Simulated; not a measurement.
**Charge state +1 of H_i (bond centre, by O) in La2O3 (P-3m1)**

One charge state (+1) of a hydrogen interstitial in La2O3 (P-3m1), run in a cell of 90 host atoms with 1 H put in.

Method: plane-wave PAW DFT, PBE; relaxation and single points of a defect supercell at fixed charge in a uniform background.

**1. The structure**

The cell holds 91 atoms: 36 La, 54 O and 1 H. Its edges and angles: a = 11.822 Å, b = 11.822 Å, c = 12.376 Å, α = 90.0°, β = 90.0°, γ = 120.0°. It derives from La2O3 (space group P-3m1). Nearest the centre at fractional (0.611, 0.722, 0.438): H91 at 0.00 Å, O90 at 1.37 Å, La51 at 1.37 Å, O44 at 2.44 Å, O84 at 2.44 Å, La47 at 3.02 Å, La87 at 3.02 Å, O60 at 3.10 Å. The cell carries charge +1.

The host's dielectric constants go in as inputs: (4.91, 4.91, 4.84) for the electrons alone, (26.30, 26.30, 27.07) with the ions, from a response run on this crystal (DFPT, PBEsol) at that run's own cell.

The cell's shortest repeat is 11.8 Å.

**2. Relaxing the atoms, PBE**

Random displacements of about 0.05 Å break the site symmetry at the start, so that the relaxation can reach a distorted minimum if there is one. Forces are taken at the zone centre alone. The cell holds 1 electron fewer than the neutral one, with a uniform background that keeps it neutral on the whole.

qp1.relax_smeared/input.yaml reads:

```yaml
crystal:
  lattice:
    - [11.82171805, -9.0e-08, 0.0]
    - [-5.91085895, 10.23790819, 0.0]
    - [0.0, 0.0, 12.37571901]
  atoms:
    - { symbol: La, position: [0.22222222, 0.11111111, 0.37631461] }
    - { symbol: La, position: [0.11111111, 0.22222222, 0.12368539] }
[... 7 atom lines left out ...]
    - { symbol: O, position: [0.0, 0.0, 0.5] }
    - { symbol: La, position: [0.22222222, 0.44444444, 0.37631461] }
[... 1 atom line left out ...]
    - { symbol: O, position: [0.22222222, 0.44444444, 0.17734386] }
    - { symbol: O, position: [0.11111111, 0.55555556, 0.32265614] }
[... 3 atom lines left out ...]
    - { symbol: O, position: [0.22222222, 0.44444444, 0.67734386] }
[... 2 atom lines left out ...]
    - { symbol: La, position: [0.22222222, 0.77777778, 0.37631461] }
[... 2 atom lines left out ...]
    - { symbol: O, position: [0.11111111, 0.88888889, 0.32265614] }
[... 5 atom lines left out ...]
    - { symbol: O, position: [0.0, 0.66666667, 0.5] }
    - { symbol: La, position: [0.55555556, 0.11111111, 0.37631461] }
[... 2 atom lines left out ...]
    - { symbol: O, position: [0.44444444, 0.22222222, 0.32265614] }
[... 6 atom lines left out ...]
    - { symbol: La, position: [0.55555556, 0.44444444, 0.37631461] }
    - { symbol: La, position: [0.44444444, 0.55555556, 0.12368539] }
    - { symbol: O, position: [0.55555556, 0.44444444, 0.17734386] }
    - { symbol: O, position: [0.44444444, 0.55555556, 0.32265614] }
[... 2 atom lines left out ...]
    - { symbol: La, position: [0.44444444, 0.55555556, 0.62368539] }
    - { symbol: O, position: [0.55555556, 0.44444444, 0.67734386] }
    - { symbol: O, position: [0.44444444, 0.55555556, 0.82265614] }
    - { symbol: O, position: [0.33333333, 0.33333333, 0.5] }
    - { symbol: La, position: [0.55555556, 0.77777778, 0.37631461] }
    - { symbol: La, position: [0.44444444, 0.88888889, 0.12368539] }
    - { symbol: O, position: [0.55555556, 0.77777778, 0.17734386] }
    - { symbol: O, position: [0.44444444, 0.88888889, 0.32265614] }
[... 1 atom line left out ...]
    - { symbol: La, position: [0.55555556, 0.77777778, 0.87631461] }
    - { symbol: La, position: [0.44444444, 0.88888889, 0.62368539] }
    - { symbol: O, position: [0.55555556, 0.77777778, 0.67734386] }
[... 1 atom line left out ...]
    - { symbol: O, position: [0.33333333, 0.66666667, 0.5] }
    - { symbol: La, position: [0.88888889, 0.11111111, 0.37631461] }
[... 1 atom line left out ...]
    - { symbol: O, position: [0.88888889, 0.11111111, 0.17734386] }
    - { symbol: O, position: [0.77777778, 0.22222222, 0.32265614] }
[... 3 atom lines left out ...]
    - { symbol: O, position: [0.88888889, 0.11111111, 0.67734386] }
[... 1 atom line left out ...]
    - { symbol: O, position: [0.66666667, 0.0, 0.5] }
[... 1 atom line left out ...]
    - { symbol: La, position: [0.77777778, 0.55555556, 0.12368539] }
[... 1 atom line left out ...]
    - { symbol: O, position: [0.77777778, 0.55555556, 0.32265614] }
[... 2 atom lines left out ...]
    - { symbol: La, position: [0.77777778, 0.55555556, 0.62368539] }
[... 2 atom lines left out ...]
    - { symbol: O, position: [0.66666667, 0.33333333, 0.5] }
    - { symbol: La, position: [0.88888889, 0.77777778, 0.37631461] }
    - { symbol: La, position: [0.77777778, 0.88888889, 0.12368539] }
    - { symbol: O, position: [0.88888889, 0.77777778, 0.17734386] }
    - { symbol: O, position: [0.77777778, 0.88888889, 0.32265614] }
    - { symbol: O, position: [0.66666667, 0.66666667, 0.0] }
[... 1 atom line left out ...]
    - { symbol: La, position: [0.77777778, 0.88888889, 0.62368539] }
    - { symbol: O, position: [0.88888889, 0.77777778, 0.67734386] }
    - { symbol: O, position: [0.77777778, 0.88888889, 0.82265614] }
    - { symbol: O, position: [0.66666667, 0.66666667, 0.5] }
    - { symbol: H, position: [0.611111, 0.722222, 0.438441] }
  host:
    repeats: [3, 3, 2]
    atoms:
      - { symbol: La, position: [0.66666667, 0.33333333, 0.75262921] }
      - { symbol: La, position: [0.33333333, 0.66666667, 0.24737079] }
      - { symbol: O, position: [0.66666667, 0.33333333, 0.35468773] }
      - { symbol: O, position: [0.33333333, 0.66666667, 0.64531227] }
      - { symbol: O, position: [0.0, 0.0, 0.0] }
total_charge: 1
basis:
  ecutwfc: 420
  xc_grid: 2
hamiltonian:
  xc: pbe
  pseudopotentials: { kind: paw, paw: { folder: soft_1 } }
kpoints:
  mp_grid: { grid: [1, 1, 1] }
scf:
  occupations: { method: fermi_dirac, width: 0.01 }
  max_iter: 100
output:
  forces: true
  charged_corrections:
    epsilon: [4.91, 4.91, 4.84]
    static_epsilon: [26.3, 26.3, 27.07]
    defect_position: [0.611111, 0.722222, 0.438441]
relax:
  f_tol: 0.01
  max_steps: 80
  random_displacement: { amplitude: 0.05, seed: 9326 }
checkpoint:
  write: "../qp1.relax_smeared.run"
  compress: false
  write_wavefunctions: true
  write_every: 100000
```

Launch:

```console
$ dft run input.yaml --threads 4 --pin off --max-ram 11304MiB --backend cpu --events-out ev --progress --plain --runs-dir out
```

Numbers of over 12 decimals in the logs are rounded to 6 here.

Log:

```text
[... repeated set-up lines and file paths are left out, and long positions are rounded to six places ...]
Engine: dft, aarch64-unknown-linux-gnu
Pseudopotentials: kind: paw
Pseudopotential: La, paw, valence charge 11, recommended cutoff 420 eV (normal), soft_1/La.paw
Pseudopotential: O, paw, valence charge 6, recommended cutoff 420 eV (normal), soft_1/O.paw
Pseudopotential: H, paw, valence charge 1, recommended cutoff 420 eV (normal), soft_1/H.paw
Functional definition: PBE
  parameter kappa = 0.804
  parameter beta = 0.066725
  exchange = pbe_x(kappa = kappa, mu = beta*pi^2/3)
  correlation = pbe_c(beta = beta)
Crystal: 91 atoms, lattice volume = 1497.829 Å³
Basis set: ecut = 420 eV, 29333 PW (Γ), exchange–correlation on 160×160×180 points (8 copies of the dense FFT grid, shifted against one another)
Bands: 451, of which v1, the nominal top of the filled ones, is band 360 counted from 1 (359 counted from 0)
Symmetry: 1 space group operations
k-points: 1
Non-local potential: La, projectors of the file, l = 0: 3, l = 1: 2, l = 2: 2, l = 3: 3
Non-local potential: O, projectors of the file, l = 0: 2, l = 1: 2, l = 2: 1
Non-local potential: H, projectors of the file, l = 0: 2, l = 1: 1
PAW form: soft (Blöchl's): semilocal exchange-correlation on the pseudo side does not see the compensation charge
PAW one-centre angular grid: La, 590 points (default); XC on 64 Gauss nodes
PAW one-centre angular grid: O, 110 points (default); XC on 64 Gauss nodes
PAW one-centre angular grid: H, 110 points (default); XC on 64 Gauss nodes
Initial density: superposition of atomic densities (chi_scale 0.1, normalization cell, long waves kept (reshape's long-wave potential 0.08 eV rms))
Initial wavefunctions: pseudopotential atomic-orbital guess
Functional: x = pbe(κ = 0.804, μ = 0.219515), c = pbe(β = 0.066725)
SCF iter   1: F=—  HF=-255853.256286 eV  |F-HF|=—  |Δ(HF+E_count)|=         —  Δρ=6.32e-2  dr2=5.99e1  ethr=3.10e-3  ⟨swp⟩=5.0  Hψ=1763  notcnv=0  defer=56
preconditioner: auto → Resta (q_TF=auto, 2.415 Å⁻¹)  ε∞=5.5  [insulator: Δε(μ)=1.509 eV  Ē_g=11.537 eV  σ=0.010 eV  W_gap=1.00  n_scr=362 (ndim 8)  ℏωp=24.4 eV  f_vac=0.000  D(μ)=0.00/eV (n_scr^D=0)  ε∞_Penn≈5.5]
SCF iter   2: F=—  HF=-255846.189612 eV  |F-HF|=—  |Δ(HF+E_count)|=    7.07e0  Δρ=2.94e-2  dr2=1.71e1  ethr=3.10e-3  ⟨swp⟩=5.0  Hψ=1033  notcnv=0  defer=84
SCF iter   3: F=—  HF=-255844.943213 eV  |F-HF|=—  |Δ(HF+E_count)|=    1.25e0  Δρ=1.63e-2  dr2=4.99e0  ethr=2.38e-3  ⟨swp⟩=6.0  Hψ=1189  notcnv=0  defer=85
SCF iter   4: F=—  HF=-255845.010996 eV  |F-HF|=—  |Δ(HF+E_count)|=   6.78e-2  Δρ=6.01e-3  dr2=6.03e-1  ethr=6.93e-4  ⟨swp⟩=11.0  Hψ=760  notcnv=0  defer=86
SCF iter   5: F=—  HF=-255845.107508 eV  |F-HF|=—  |Δ(HF+E_count)|=   9.65e-2  Δρ=2.71e-3  dr2=1.18e-1  ethr=8.37e-5  ⟨swp⟩=7.0  Hψ=1030  notcnv=0  defer=86
SCF iter   6: F=—  HF=-255845.167258 eV  |F-HF|=—  |Δ(HF+E_count)|=   5.97e-2  Δρ=1.22e-3  dr2=2.22e-2  ethr=1.64e-5  ⟨swp⟩=9.0  Hψ=833  notcnv=0  defer=86
SCF iter   7: F=—  HF=-255845.187345 eV  |F-HF|=—  |Δ(HF+E_count)|=   2.01e-2  Δρ=5.06e-4  dr2=3.87e-3  ethr=3.08e-6  ⟨swp⟩=6.0  Hψ=871  notcnv=0  defer=85
SCF iter   8: F=—  HF=-255845.190631 eV  |F-HF|=—  |Δ(HF+E_count)|=   3.29e-3  Δρ=2.82e-4  dr2=1.09e-3  ethr=5.37e-7  ⟨swp⟩=6.0  Hψ=713  notcnv=0  defer=86
SCF iter   9: F=—  HF=-255845.191668 eV  |F-HF|=—  |Δ(HF+E_count)|=   1.04e-3  Δρ=9.01e-5  dr2=1.25e-4  ethr=1.52e-7  ⟨swp⟩=3.0  Hψ=750  notcnv=0  defer=85
SCF iter  10: F=—  HF=-255845.191802 eV  |F-HF|=—  |Δ(HF+E_count)|=   1.34e-4  Δρ=4.66e-5  dr2=3.09e-5  ethr=1.74e-8  ⟨swp⟩=3.0  Hψ=729  notcnv=0  defer=85
SCF iter  11: F=—  HF=-255845.191810 eV  |F-HF|=—  |Δ(HF+E_count)|=   8.29e-6  Δρ=2.19e-5  dr2=6.62e-6  ethr=4.29e-9  ⟨swp⟩=2.0  Hψ=689  notcnv=0  defer=85
SCF iter  12: F=-255845.191811 eV  HF=-255845.191811 eV  |F-HF|=2.00e-7  |Δ(HF+E_count)|=   1.39e-6  Δρ=9.89e-6  dr2=1.28e-6  ethr=3.47e-10  ⟨swp⟩=5.0  Hψ=1525  notcnv=0
SCF 1 converged in 12 iterations: F = -255845.191811 eV  dr2 = 1.28e-6
  greatest PAW one-centre occupation: 0.971 electrons in one spin orbital (limit 2), on the La atom at site 5 (counted from 0), in its partial waves of l = 0
relax step   1: F+E_penalty+E_count = -255845.19181114 eV  Δ(F+E_penalty+E_count) = +0.000e0 eV  max|allowed force component| = 1.086e1 eV/Å  Δτ_max = 0.0000 Å  (12 SCF iters, dr2 threshold 2.50e-6 eV, accepted)
[... the SCF cycles and remarks between the steps are left out from here to the last step ...]
relax step   2: F+E_penalty+E_count = -255849.56963596 eV  Δ(F+E_penalty+E_count) = -4.378e0 eV  max|allowed force component| = 6.183e0 eV/Å  Δτ_max = 0.1945 Å  (7 SCF iters, dr2 threshold 1.00e-4 eV, accepted)
relax step   3: F+E_penalty+E_count = -255850.84864256 eV  Δ(F+E_penalty+E_count) = -1.279e0 eV  max|allowed force component| = 3.111e0 eV/Å  Δτ_max = 0.1949 Å  (6 SCF iters, dr2 threshold 1.00e-4 eV, accepted)
relax step   4: F+E_penalty+E_count = -255851.37841214 eV  Δ(F+E_penalty+E_count) = -5.298e-1 eV  max|allowed force component| = 1.256e0 eV/Å  Δτ_max = 0.1946 Å  (6 SCF iters, dr2 threshold 1.00e-4 eV, accepted)
relax step   5: F+E_penalty+E_count = -255851.59200462 eV  Δ(F+E_penalty+E_count) = -2.136e-1 eV  max|allowed force component| = 3.799e-1 eV/Å  Δτ_max = 0.1945 Å  (6 SCF iters, dr2 threshold 1.00e-4 eV, accepted)
relax step   6: F+E_penalty+E_count = -255851.71749837 eV  Δ(F+E_penalty+E_count) = -1.255e-1 eV  max|allowed force component| = 2.801e-1 eV/Å  Δτ_max = 0.2000 Å  (6 SCF iters, dr2 threshold 1.32e-5 eV, accepted)
relax step   7: F+E_penalty+E_count = -255851.80071640 eV  Δ(F+E_penalty+E_count) = -8.322e-2 eV  max|allowed force component| = 2.330e-1 eV/Å  Δτ_max = 0.2000 Å  (7 SCF iters, dr2 threshold 7.18e-6 eV, accepted)
relax step   8: F+E_penalty+E_count = -255851.83059526 eV  Δ(F+E_penalty+E_count) = -2.988e-2 eV  max|allowed force component| = 1.250e-1 eV/Å  Δτ_max = 0.1658 Å  (6 SCF iters, dr2 threshold 2.95e-5 eV, accepted)
relax step   9: F+E_penalty+E_count = -255851.83456232 eV  Δ(F+E_penalty+E_count) = -3.967e-3 eV  max|allowed force component| = 5.419e-2 eV/Å  Δτ_max = 0.0339 Å  (6 SCF iters, dr2 threshold 4.50e-6 eV, accepted)
relax step  10: F+E_penalty+E_count = -255851.83460409 eV  Δ(F+E_penalty+E_count) = -4.177e-5 eV  max|allowed force component| = 3.366e-2 eV/Å  Δτ_max = 0.0093 Å  (6 SCF iters, dr2 threshold 5.51e-7 eV, accepted)
relax step  11: F+E_penalty+E_count = -255851.83491227 eV  Δ(F+E_penalty+E_count) = -3.082e-4 eV  max|allowed force component| = 9.033e-3 eV/Å  Δτ_max = 0.0103 Å  (6 SCF iters, dr2 threshold 2.13e-7 eV, accepted)
iter 1 solved again at ethr=1.54e-11 eV; its pass at ethr=3.10e-3 eV (dr2=1.11e-7 eV) is discarded
SCF iter   1: F=—  HF=-255851.835470 eV  |F-HF|=—  |Δ(HF+E_count)|=         —  Δρ=3.98e-6  dr2=1.16e-7  ethr=1.54e-11  ⟨swp⟩=2.0  Hψ=1575  notcnv=0  defer=83
SCF iter   2: F=—  HF=-255851.834912 eV  |F-HF|=—  |Δ(HF+E_count)|=   5.57e-4  Δρ=2.23e-6  dr2=4.94e-8  ethr=1.39e-11  ⟨swp⟩=3.0  Hψ=1863  notcnv=0
SCF iter   3: F=-255851.834912 eV  HF=-255851.834912 eV  |F-HF|=1.63e-8  |Δ(HF+E_count)|=   8.82e-9  Δρ=1.23e-6  dr2=1.38e-8  ethr=6.86e-12  ⟨swp⟩=2.0  Hψ=1305  notcnv=0
SCF 12 converged in 3 iterations: F = -255851.834912 eV  dr2 = 1.38e-8
relax step  12: F+E_penalty+E_count = -255851.83491229 eV  Δ(F+E_penalty+E_count) = -1.851e-8 eV  max|allowed force component| = 9.054e-3 eV/Å  Δτ_max = 0.0000 Å  (3 SCF iters, accepted)
NSCF: frozen V_eff on 1 k-points
the band table was solved once a step of the walk had ended and its energy, with any forces and stress, was formed, with the checks that follow a solve (2412 applications of the Hamiltonian). They found nothing against the state; [...]
SCF converged after 3 iterations
Free energy (F): -255851.834912 eV
Harris-Foulkes:  -255851.834912 eV  (|F-HF|=1.63e-8)
Internal energy: -255851.834912 eV  (E = F + TS)
E sigma→0 (E₀):  -255851.834912 eV
Fermi energy:    11.316827 eV
--- Per-component energies (eV) ---
  E_band       = -341.378781
  E_kinetic    = 15845.709208
  E_local      = -27335.912697  (includes V_loc(G=0)·N_el)
  E_nonlocal   = 5960.615328
  E_hartree    = 10190.840809
  E_xc         = -9072.594113
  E_vxc        = -10233.939154  (∫ρ·V_xc dr)
  E_paw        = -203776.525180  (= ΣΔE_a)
  E_vpaw       = -4959.573566  (= ΣTr[D̂ρ^β])
  E_aug_tail   = 0.039655  (compensation charges beyond the density's cutoff)
  E_ewald      = -47664.007922
  E_smearing   = -0.000000  (= −TS)
  E_closure    = 0.000000  (closes the sum)
  E_deformation_potential = 20.200672  (in the stress; not in F)
  Σ components = -255851.834912   (vs F -255851.834912, Δ=0.00e0)
--- Forces (eV/Å), atoms counted from 1 ---
  atom   1  La    -0.00035801     0.00057097     0.00080616
  atom   2  La    -0.00095033     0.00028742     0.00046599
  [... 38 atoms left out ...]
  atom  41  La    -0.00010167    -0.00139451     0.00107408
  [... 2 atoms left out ...]
  atom  44  O     -0.00178141    -0.00068547    -0.00178675
  [... 2 atoms left out ...]
  atom  47  La    -0.00062603    -0.00021844    -0.00022491
  [... 3 atoms left out ...]
  atom  51  La    -0.00134611     0.00013606     0.00059762
  [... 8 atoms left out ...]
  atom  60  O      0.00020711    -0.00033855    -0.00015667
  [... 9 atoms left out ...]
  atom  70  O      0.00053665     0.00004203     0.00029265
  [... 13 atoms left out ...]
  atom  84  O     -0.00017635     0.00077117    -0.00066372
  [... 2 atoms left out ...]
  atom  87  La    -0.00012221     0.00057060    -0.00066570
  [... 2 atoms left out ...]
  atom  90  O     -0.00082265     0.00066254     0.00905364
  atom  91  H      0.00036659    -0.00009463    -0.00600258
  max |Σ_I F_I| component: 1.68e-5 eV/Å
--- Charged-cell corrections in eV (Makov–Payne, q = +1.000 e, ε = [26.300, 26.300, 27.070]) ---
  F (periodic)     = -255851.834912  (uncorrected; the corrections below are reported, never added to it)
  E_corr1          = +0.067539  (monopole, q²α_M/2ε̄L, of the cell on which ε is isotropic)
  F Makov-Payne    = -255851.767373  (F + E_corr1; no measured alignment; for a localised charge, not one spread in a band: unchecked)
  no potential alignment in this run, which stands beside a crystal: run the host's input off dft write-host-input, and read the two finished runs by dft place-levels (neither reads a slab, a wire or a sheet, whose cell leaves a vacuum)
--- Band table (eV) ---
  k-point 0: bands = ["-20.4324", "-20.3504", "-20.3231", "-20.3225", [... 443 left out ...] "14.6109", "14.6182", "14.6183", "14.6217"]
--- Relaxed structure (12 steps of the walk, 12 accepted, 0 SCFs on fresh bases) ---
  F+E_penalty+E_count = -255851.83491229 eV   max|allowed force component| = 9.054e-3 eV/Å
  atoms:
    - { symbol: La, position: [0.220434, 0.112974, 0.376127] }
    - { symbol: La, position: [0.109670, 0.224076, 0.124842] }
    [... 38 atoms left out ...]
    - { symbol: La, position: [0.547245, 0.429946, 0.373388] }
    [... 2 atoms left out ...]
    - { symbol: O, position: [0.452219, 0.560847, 0.329629] }
    [... 2 atoms left out ...]
    - { symbol: La, position: [0.439996, 0.554682, 0.626392] }
    [... 3 atoms left out ...]
    - { symbol: La, position: [0.547057, 0.786777, 0.373395] }
    [... 8 atoms left out ...]
    - { symbol: O, position: [0.332359, 0.671973, 0.497297] }
    [... 9 atoms left out ...]
    - { symbol: O, position: [0.661626, 0.001232, 0.497227] }
    [... 13 atoms left out ...]
    - { symbol: O, position: [0.772909, 0.881838, 0.329297] }
    [... 2 atoms left out ...]
    - { symbol: La, position: [0.778958, 0.893662, 0.626418] }
    [... 2 atoms left out ...]
    - { symbol: O, position: [0.666453, 0.667728, 0.507867] }
    - { symbol: H, position: [0.664757, 0.667428, 0.429371] }
```

Elapsed: 4 min, on 4 threads of Arm Neoverse V1, shared host; peak memory 2.4 GiB; 16 min of CPU time.

The steps of the relaxation:

| step | energy less that of the first step (eV) | largest force component (eV/Å) |
| --- | --- | --- |
| 1 | 0.0000 | 10.8628 |
| 2 | -4.3778 | 6.1828 |
| 3 | -5.6568 | 3.1109 |
| 4 | -6.1866 | 1.2562 |
| 5 | -6.4002 | 0.3799 |
| 6 | -6.5257 | 0.2801 |
| 7 | -6.6089 | 0.2330 |
| 8 | -6.6388 | 0.1250 |
| 9 | -6.6428 | 0.0542 |
| 10 | -6.6428 | 0.0337 |
| 11 | -6.6431 | 0.0090 |
| 12 | -6.6431 | 0.0091 |

The atoms that moved most (Å, from the sites as typed, ahead of the random displacement, the mean shift of all atoms taken out):

| atom | dx | dy | dz | length |
| --- | --- | --- | --- | --- |
| H91 | 0.962 | -0.565 | -0.114 | 1.122 |
| La51 | -0.150 | 0.088 | -0.038 | 0.178 |
| La41 | -0.008 | -0.152 | -0.038 | 0.157 |
| La81 | 0.123 | 0.083 | -0.037 | 0.153 |
| O74 | -0.080 | 0.046 | 0.079 | 0.121 |
| O44 | 0.065 | 0.050 | 0.085 | 0.118 |
| O84 | -0.012 | -0.076 | 0.081 | 0.112 |
| O90 | -0.005 | 0.007 | 0.096 | 0.096 |

The largest force component ends at 0.0091 eV/Å, within the tolerance of 0.01 eV/Å. The energy fell by 6.64 eV, counted from the randomly displaced start.

Neighbours of H91 at the end:

| atom | distance (Å) |
| --- | --- |
| O90 | 0.972 |
| O44 | 2.502 |
| O84 | 2.520 |
| La51 | 2.524 |
| La41 | 2.528 |
| O74 | 2.530 |
| La81 | 2.537 |
| La47 | 3.353 |
| La87 | 3.363 |
| La77 | 3.368 |

Among the atoms that came to bonding distance: O90–H91 0.97 Å (from 1.37).

(Continued in part 2 of 2.)

[Logs are printed without paths, hosts, clocks, repeated set-up lines and the standing remarks that a program may print on its own settings, such as how far it seeks lower states.]

[Hosts, paths, dates, database ids (printed as entryN), source tags and the programs' standing remarks are cut or masked in the printed files.]

[A defect's name tells the site on which it was built; relaxed atoms can leave that site.]

[For some hosts the program warned that the k-mesh of the response run may be too coarse for force constants and the static dielectric constant; such warnings are not shown here.]
